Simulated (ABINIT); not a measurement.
Two runs on KCaF3 (Pm-3m).

```xyz
5
Lattice="4.4817 0.0000 0.0000 0.0000 4.4817 0.0000 0.0000 0.0000 4.4817" Properties=species:S:1:pos:R:3 pbc="T T T"
K     2.2409    2.2409    2.2409
Ca    0.0000    0.0000    0.0000
F     0.0000    2.2409    0.0000
F     0.0000    0.0000    2.2409
F     2.2409    0.0000    0.0000
```

The cell and positions are those that the Materials Project relaxed with its own functionals (PBE, PBE+U or r2SCAN), kept fixed.

The first (ABINIT, G0W0 on PBEsol, norm-conserving files, 2×2×2 mesh, 79 bands, screening to 106.1 eV, Godby-Needs plasmon pole) moved the gap on the mesh from 6.06 eV to 9.53 eV.

Question: What gap does the second give (ABINIT, evGW on PBEsol, norm-conserving files, 2×2×2 mesh, 79 bands, screening to 106.1 eV, Godby-Needs plasmon pole, carried to self-consistency)?

11.02 eV, that is +1.49 eV from the first. Updating W too weakens the screening and widens the gap further.

The 2×2×2 mesh is coarse for this cell, which bears on the long-range parts of exchange and screening.

This is the ideal cubic cell; many perovskites, halides above all, are cubic only on average, and local tilts or off-centring can widen the gap.

Measured cost of this study's runs, whether or not they are used above (ABINIT, PBEsol, KCaF3, 5 atoms, cutoff 36 Ha), all on 4 MPI ranks of Intel Xeon Platinum 8259CL at 2.50GHz (Skylake/Cascade Lake), shared host:

| run | k-mesh | bands | screening cutoff | frequencies | runs | wall time |
| --- | --- | --- | --- | --- | --- | --- |
| SCF | 6×6×6 | – | – | – | 1 | 83 s |
| states at fixed density | 2×2×2 | 85 | – | – | 1 | 38 s |
| screening | 2×2×2 | 79 | 3.9 Ha | plasmon pole | 1 | 30 s |
| G0W0 self-energy | 2×2×2 | 79 | 3.9 Ha | plasmon pole | 1 | 19 s |
| screening, one cycle | 2×2×2 | 79 | 3.9 Ha | plasmon pole | 8 | 12 to 18 s each |
| evGW self-energy, one cycle | 2×2×2 | 79 | 3.9 Ha | plasmon pole | 4 | 46 to 49 s each |

Each time is that of one step. Some steps read the files of earlier runs, which need not all be listed here.

[Paths, hosts, dates, memory and timing lines, banners, echoed tables and standing remarks are left out of the program output.]

[Logs are printed without paths, hosts, clocks, repeated set-up lines and the standing remarks that a program may print on its own settings, such as how far it seeks lower states.]

[Runs of the session that timed out or met a known fault of the program may be left out.]

[Hosts, paths, dates, database ids (printed as entryN), source tags and the programs' standing remarks are cut or masked in the printed files.]

[G0W0 gaps are taken among the corrected bands and points alone; a level outside them can change the order at an edge.]

[Where the unnamed code stands beside ABINIT at settings called matched, ABINIT's density can come from a denser mesh and the files from another edition; pairs whose starting gaps differed by over 0.03 eV were left out, so agreement reads better than it is.]
